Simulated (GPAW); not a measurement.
# Bands by layer and vacuum level of the (110) face of bcc Li (6-atom slab), part 2 of 3

How far below the vacuum do the levels of the (110) face of bcc Li (6-atom slab) lie, and where along the normal do they sit?

GPAW 26.7.0; DFT, PBEsol, PAW datasets of GPAW, plane waves, scalar-relativistic.

So far, work function, upper face (eV): step 2 (relaxing the atoms) 3.17.

## Step 3: Layer-resolved bands, DOS and potential

The main run: bands along the zone's path, each state's share in the top and middle regions, the DOS and the planar potential.

Input file run.py:

```python
import json
import numpy as np
from ase import Atoms
from ase.parallel import paropen
from gpaw import GPAW, PW, FermiDirac, Mixer, MixerDif, setup_paths

setup_paths.insert(0, '.')
atoms = Atoms(['Li', 'Li', 'Li', 'Li', 'Li', 'Li'],
              cell=[[3.039143, 0.0, 0.0], [-4.052191, 2.865331, 0.0], [0.0, 0.0, 25.407249]],
              scaled_positions=[[1.0, 1.0, 0.732622], [1.0, 0.5, 0.643198], [1.0, 1.0, 0.548834], [1.0, 0.5, 0.451166], [1.0, 1.0, 0.356793], [1.0, 0.5, 0.267391]],
              pbc=(True, True, True))
params = dict(mode=PW(500),
              xc='PBEsol',
              kpts={'size': (20, 20, 1), 'gamma': True},
              occupations=FermiDirac(0.05),
              nbands=-9,
              maxiter=200,
              txt='gs.txt',
              mixer=Mixer(0.05, 8, 80))
atoms.calc = calc = GPAW(**params)
atoms.get_potential_energy()
ef = calc.get_fermi_level()
nk, ns = len(calc.get_ibz_k_points()), calc.get_number_of_spins()
out = dict(free=atoms.get_potential_energy(force_consistent=True), ef=ef, nel=calc.get_number_of_electrons(), cell=atoms.cell[:], frac=atoms.get_scaled_positions(wrap=False),
           eig=[[calc.get_eigenvalues(k, s) for k in range(nk)] for s in range(ns)], forces=atoms.get_forces(apply_constraint=False))
out['v'] = calc.get_electrostatic_potential().mean(axis=(0, 1))
out['site_potential'] = calc.get_atomic_electrostatic_potentials()
dos = calc.dos(shift_fermi_level=False)
e = ef + np.arange(-30, 12, 0.05)
out['e'], out['dos'] = e - ef, dos.raw_dos(e, width=0.15)
kpts = [[0.5, 0.0, 0.0], [0.458333, 0.0, 0.0], [0.416667, 0.0, 0.0], [0.375, 0.0, 0.0], ..., [0.025, 0.025, 0.0]]  # list cut here
bands = calc.fixed_density(kpts=kpts, symmetry='off', txt='bands.txt', convergence={'bands': -2})
out['band_e'] = [[bands.get_eigenvalues(k, s) for k in range(len(kpts))] for s in range(ns)]
bands.write('bands.gpw', mode='all')
with paropen('out.json', 'w') as f:
    json.dump(out, f, default=lambda a: a.tolist())
```

The run is started by

```
gpaw-setup -f PBEsol Li > setup.log
OMP_NUM_THREADS=1 mpirun -n 4 gpaw python run.py > run.log
```

Output:

```text
__  _  _
 | _ |_)|_||  |
 |__||  | ||/\| - 26.7.0

units:  Angstrom and eV
cores:  4
OpenMP: True

Versions:

Paths:

Git-hashes:

OMP_NUM_THREADS: 1

Environment variables:
  GPAW_CPUPY:          False
  GPAW_DEBUG:          False
  GPAW_MPI_BACKEND:    cgpaw
  GPAW_MPI_OPTIONS:    None
  GPAW_NO_C_EXTENSION: False
  GPAW_NO_GPU_MPI:     False
  GPAW_TRACE:          False
  GPAW_USE_GPUS:       False

Input parameters:
  mode=PW(ecut=500.0),
  kpts=MonkhorstPack(size=(20, 20, 1), gamma=True),
  maxiter=200,
  mixer=Pulay(name='pulay', nmaxold=8, beta=0.05, weight=80, sigma=0.015, g_ss=None),
  nbands=-9,
  occupations=Occupations(name='fermi-dirac', width=0.05, fixmagmom=False),
  xc=XC(name='PBEsol')

Diagonalizing LCAO Hamiltonian
Converting LCAO to pw mode

        Li

            Li

        Li

            Li

        Li

            Li

Atoms  # Å, Bohr magnetons
|   | symbol |         x |        y |         z |    initial magnetic moments |
|---|--------|-----------|----------|-----------|-----------------------------|
| 0 |     Li | -1.013048 | 2.865331 | 18.613910 | ( 0.0000,  0.0000,  0.0000) |
| 1 |     Li |  1.013048 | 1.432665 | 16.341892 | ( 0.0000,  0.0000,  0.0000) |
| 2 |     Li | -1.013048 | 2.865331 | 13.944362 | ( 0.0000,  0.0000,  0.0000) |
| 3 |     Li |  1.013048 | 1.432665 | 11.462887 | ( 0.0000,  0.0000,  0.0000) |
| 4 |     Li | -1.013048 | 2.865331 |  9.065129 | ( 0.0000,  0.0000,  0.0000) |
| 5 |     Li |  1.013048 | 1.432665 |  6.793670 | ( 0.0000,  0.0000,  0.0000) |

Unit cell  # Å
| periodic |         x |        y |         z |   lengths |     angles |
|----------|-----------|----------|-----------|-----------|------------|
|      yes |  3.039143 | 0.000000 |  0.000000 |  3.039143 |  90.000000 |
|      yes | -4.052191 | 2.865331 |  0.000000 |  4.962900 |  90.000000 |
|      yes |  0.000000 | 0.000000 | 25.407249 | 25.407249 | 144.735617 |

Number of symmetries: 2
Symmetry operations  # r_c * U_cc + t_c -> r_c
|   | kind |            matrix            |
|---|------|------------------------------|
| 0 |  E   |  1, 0, 0,  0, 1, 0,  0, 0, 1 |
| 1 |  C2  | -1, 0, 0,  0,-1, 0,  0, 0, 1 |

BZ-sampling:
  Number of BZ points: 400
  Number of IBZ points: 202

  Monkhorst-Pack size: [20, 20, 1]
  Monkhorst-Pack shift: [0.025, 0.025, 0.0]

K-points  # in reciprocal-cell coordinates
|     |                                coordinates |     weight |
|-----|--------------------------------------------|------------|
|   0 | ( -0.00000000,  -0.00000000,   0.00000000) | 0.00250000 |
|   1 | ( -0.00000000,   0.05000000,   0.00000000) | 0.00500000 |
|   2 | ( -0.00000000,   0.10000000,   0.00000000) | 0.00500000 |
|   3 | ( -0.00000000,   0.15000000,   0.00000000) | 0.00500000 |
|   4 | ( -0.00000000,   0.20000000,   0.00000000) | 0.00500000 |
|   5 | ( -0.00000000,   0.25000000,   0.00000000) | 0.00500000 |
|   6 | ( -0.00000000,   0.30000000,   0.00000000) | 0.00500000 |
|   7 | ( -0.00000000,   0.35000000,   0.00000000) | 0.00500000 |
|   8 | ( -0.00000000,   0.40000000,   0.00000000) | 0.00500000 |
|   9 | ( -0.00000000,   0.45000000,   0.00000000) | 0.00500000 |
| ... |                                            |            |
| 201 | (  0.50000000,   0.50000000,   0.00000000) | 0.00250000 |

Plane wave coefficients: 5697
Cutoff: 500.0 eV

Spin-components: 1 (collinear spins)
Bands:           12
Projectors:      30
Spin-degeneracy: 2
Datatype:        complex128

  Storage: CPU
  Wave functions: 219_478_656 bytes (54_869_664 per core)
  Projectors: 365_797_760 bytes (91_449_440 per core)

Parallelization:
  kpt:    4
  domain: 1
  band:   1

Density:
  Valence electrons: 6.0
  Components: 1
  Grid points: [ 16  27 135]
  Charge: 0.0  # |e|

Potential:
  Grid points: [ 16  27 135]

species:
  Li:
    name:    Lithium
    Z:       3.0
    valence: 1
    core:    2
    charge:  0.0  # [|e|]
    compensation charges:
      type: gauss
      rc: 0.33  # [Å]
      lmax: 2
    cutoffs:
      filter: 1.91  # [Å]
      core: 2.55  # [Å]
    projectors
    | kind |    occ | energy [eV] | rcut [Å] |
    |------|--------|-------------|----------|
    |   2s |  1.000 |      -2.822 |    1.058 |
    |   2p |  0.000 |      -1.056 |    1.058 |
    |    s |        |      24.389 |    1.058 |
    |    p |        |      26.155 |    1.058 |
    |    d |        |       0.000 |    1.058 |

    Using partial waves for Li as LCAO basis

Reference energy: -1206.215239  # eV

eigensolver:
  PPCG
  Converge bands: occupied
  niter=2

density mixing:
  Pulay-Mixer
  Linear mixing parameters: 0.05
  Old densities: 8
  Fourier metric: weight=80, sigma=0.015

occupation numbers:
  Fermi-Dirac:
    width: 0.0500  # eV

poisson solver:
  ecut: 4000.0  # eV

xc functional:
  name: PBEsol with 2 nearest neighbor stencil

Initialization done in: 2.467 s

convergence criteria:
- Maximum [total energy] change in last 3 cyles: 0.0005 eV / valence electron
- Maximum integral of absolute [dens]ity change: 0.0001 electrons / valence electron
- Maximum integral of absolute [eigenst]ate change: 4e-08 eV^2 / valence electron
maximum number of iterations: 200

SCF iterations
|iter     |     time |      energy | eigst |  dens |
|---------|----------|-------------|-------|-------|
|iter:   1|       0s |  -11.668923 | -0.10 |       |
|iter:   2|       3s |  -11.427271 | -1.34 | -0.68 |
|iter:   3|       6s |  -11.355387 | -2.74 | -0.80 |
|iter:   4|      10s |  -11.250939 | -3.03 | -0.89 |
|iter:   5|      13s |  -11.239332 | -3.12 | -1.12 |
|iter:   6|      16s |  -11.237303 | -3.75 | -1.33 |
|iter:   7|      20s |  -11.238169c| -3.93 | -1.44 |
|iter:   8|      23s |  -11.246341 | -3.17 | -1.55 |
|iter:   9|      27s |  -11.243038 | -3.65 | -1.59 |
|iter:  10|      30s |  -11.242714 | -5.46 | -2.05 |
|iter:  11|      33s |  -11.242569c| -4.88 | -2.13 |
|iter:  12|      37s |  -11.242562c| -5.87 | -3.02 |
|iter:  13|      40s |  -11.242569c| -7.18 | -3.02 |
|iter:  14|      43s |  -11.242568c| -7.73c| -3.52 |
|iter:  15|      46s |  -11.242569c| -7.04 | -3.56 |
|iter:  16|      48s |  -11.242570c| -7.74c| -4.05c|

Converged in 16 steps
SCF loop duration: 51.207 s (3.200 s/step)
Energy contributions relative to reference atoms: (reference = -1206.215239)

Energy contributions:
  Kinetic:          11.241218
  Coulomb:          -9.748511
  Zero:              0.000283
  External:          0.000000
  Xc:              -12.723676
  Entropy:          -0.023767
  Spinorbit:         0.000000
  ----------------------------
  Free energy:     -11.254453
  Extrapolated:    -11.242570

dipole moment: (-3.494578, -4.942060, 0.000112)  # |e|*Ang

Fermi level: -1.106
Eigenvalues  # (at kpt = [-0.000, -0.000, 0.000])
| band index |      eig [eV] | occ [0-2] |
|------------|---------------|-----------|
|          0 |        -4.547 |     2.000 |
|          1 |        -4.282 |     2.000 |
|          2 |        -3.724 |     2.000 |
|          3 |        -2.951 |     2.000 |
|          4 |        -2.042 |     2.000 |
|          5 |        -1.122 |     1.161 |
|          6 |        -0.668 |     0.000 |
|          7 |         1.712 |     0.000 |
|          8 |         2.038 |     0.000 |
|          9 |         3.318 |     0.000 |
|         10 |         3.414 |     0.000 |
|         11 |         5.397 |     0.000 |

No gap
No difference between direct/indirect transitions

Forces  # eV/Ang
|       x |       y |        z |
|---------|---------|----------|
| 0.00000 | 0.00000 |  0.02305 |  # Li   0
| 0.00000 | 0.00000 | -0.02228 |  # Li   1
| 0.00000 | 0.00000 | -0.04032 |  # Li   2
| 0.00000 | 0.00000 |  0.04012 |  # Li   3
| 0.00000 | 0.00000 |  0.02303 |  # Li   4
| 0.00000 | 0.00000 | -0.02369 |  # Li   5

Force computation time: 0.385  # s

timing:  # [seconds]
  Total:  65.328  # ━━━━━━━━━━━━━━━━━━━━━━━━━━━━━━━━━━━━━━━━━━━━━━━━━━━━━━━━━
  Init:    2.199  # ━━
  SCF:    51.207  # ━━━━━━━━━━━━━━━━━━━━━━━━━━━━━━━━━━━━━━━━━━━━╸
  Forces:  0.385  # ╸

Max RSS: 398.840  # MiB
```

Run time: 67 s. Hardware: 4 MPI ranks of Intel Xeon 6975P-C (Granite Rapids), shared host; 4.4 min of CPU time.

Numbers from this step:

- free energy: -11.25 eV
- Fermi energy: -1.106 eV
- work function, upper face: 3.165 eV
- work function, lower face: 3.165 eV
- DOS at the Fermi level: 2.869 states/eV/cell

A(k,E), total over k along the path and E. Zero: Fermi level.

Ten even steps from '0' (0.00 eV⁻¹) to '9' (7.18 eV⁻¹), each cell a mean:
```
134310000000000111100000000000
125210000010000110200100000100
124111000111001011112110000210
123112000211012210163111001110
221211222113241001143112222123
100211222112942211223111221127
000211100112232112202111001112
000121121113013222101111221121
000021101121001332000311001120
000021121120000010000121221210
000012111210000000000022112200
000002222200000000000012223100
000000333000000000000002332000
000000010000000000000000100000
000000000000000000000000000000
000000000000000000000000000000
000000000000000000000000000000
000000000000000000000000000000
000000000000000000000000000000
000000000000000000000000000000
000000000000000000000000000000
000000000000000000000000000000
```
Columns: k along the path (Å⁻¹) from 0 to 6.74 (not evenly spaced); rows upwards: E (eV) from -7.7 to 2.65.

A(k,E), top over k along the path and E. Zero: Fermi level.

Values in eV⁻¹, 12 rows by 16 columns, each cell a mean:
```
0.45 1.10 0.30 0.06 0.06 0.21 0.10 0.12 0.42 0.38 0.17 0.26 0.06 0.07 0.16 0.14
0.41 0.78 0.45 0.14 0.12 0.44 0.12 0.33 0.37 0.40 0.71 0.48 0.24 0.06 0.40 0.20
0.63 0.43 0.38 0.57 0.57 0.41 0.92 0.73 0.33 0.39 0.94 0.40 0.55 0.55 0.44 0.77
0.08 0.27 0.39 0.40 0.40 0.40 0.93 0.69 0.41 0.54 0.39 0.49 0.39 0.42 0.38 0.77
0.02 0.07 0.53 0.37 0.36 0.50 0.20 0.38 0.70 0.45 0.06 0.48 0.37 0.37 0.40 0.38
0.01 0.02 0.43 0.44 0.44 0.51 0.03 0.04 0.11 0.04 0.02 0.35 0.48 0.43 0.58 0.08
0.01 0.01 0.12 0.68 0.69 0.18 0.01 0.01 0.02 0.01 0.01 0.07 0.60 0.71 0.36 0.02
0.00 0.01 0.02 0.14 0.15 0.02 0.01 0.01 0.01 0.01 0.01 0.01 0.09 0.20 0.04 0.01
0.00 0.00 0.01 0.02 0.02 0.01 0.01 0.01 0.01 0.00 0.00 0.01 0.02 0.02 0.01 0.01
0.00 0.00 0.01 0.01 0.01 0.01 0.00 0.00 0.00 0.00 0.00 0.00 0.01 0.01 0.01 0.00
0.00 0.00 0.00 0.01 0.01 0.00 0.00 0.00 0.00 0.00 0.00 0.00 0.01 0.01 0.00 0.00
0.00 0.00 0.00 0.00 0.00 0.00 0.00 0.00 0.00 0.00 0.00 0.00 0.00 0.00 0.00 0.00
```
Columns: k along the path (Å⁻¹) from 0 to 6.74 (not evenly spaced); rows upwards: E (eV) from -7.7 to 2.65.

A(k,E), middle over k along the path and E. Zero: Fermi level.

Ten even steps from '0' (0.00 eV⁻¹) to '9' (2.43 eV⁻¹), each cell a mean:
```
234210000000000011100000000000
124100000000001100200100000000
124110000011001001112110000110
113101000101012110263111001011
221210111013241001133101111013
200111010012952211223110110127
000211000112232112211111001112
000121111113012212101111111121
000011101121002332000211001120
000021121120000110000121221210
000012212210000000000022112200
000002121200000000000022222100
000000333100000000000002332000
000000010000000000000000110000
000000000000000000000000000000
000000000000000000000000000000
000000000000000000000000000000
000000000000000000000000000000
000000000000000000000000000000
000000000000000000000000000000
000000000000000000000000000000
000000000000000000000000000000
```
Columns: k along the path (Å⁻¹) from 0 to 6.74 (not evenly spaced); rows upwards: E (eV) from -7.7 to 2.65.

(Part 2 of 3 ends here.)

[Logs are printed without paths, hosts, clocks, repeated set-up lines and the standing remarks that a program may print on its own settings, such as how far it seeks lower states.]

[Hosts, paths, dates, database ids (printed as entryN), source tags and the programs' standing remarks are cut or masked in the printed files.]

[Maps of the electrostatic potential energy from the unnamed code leave out the sawtooth potential of an applied field or a dipole correction, so their vacuum need not be flat; work functions include it.]
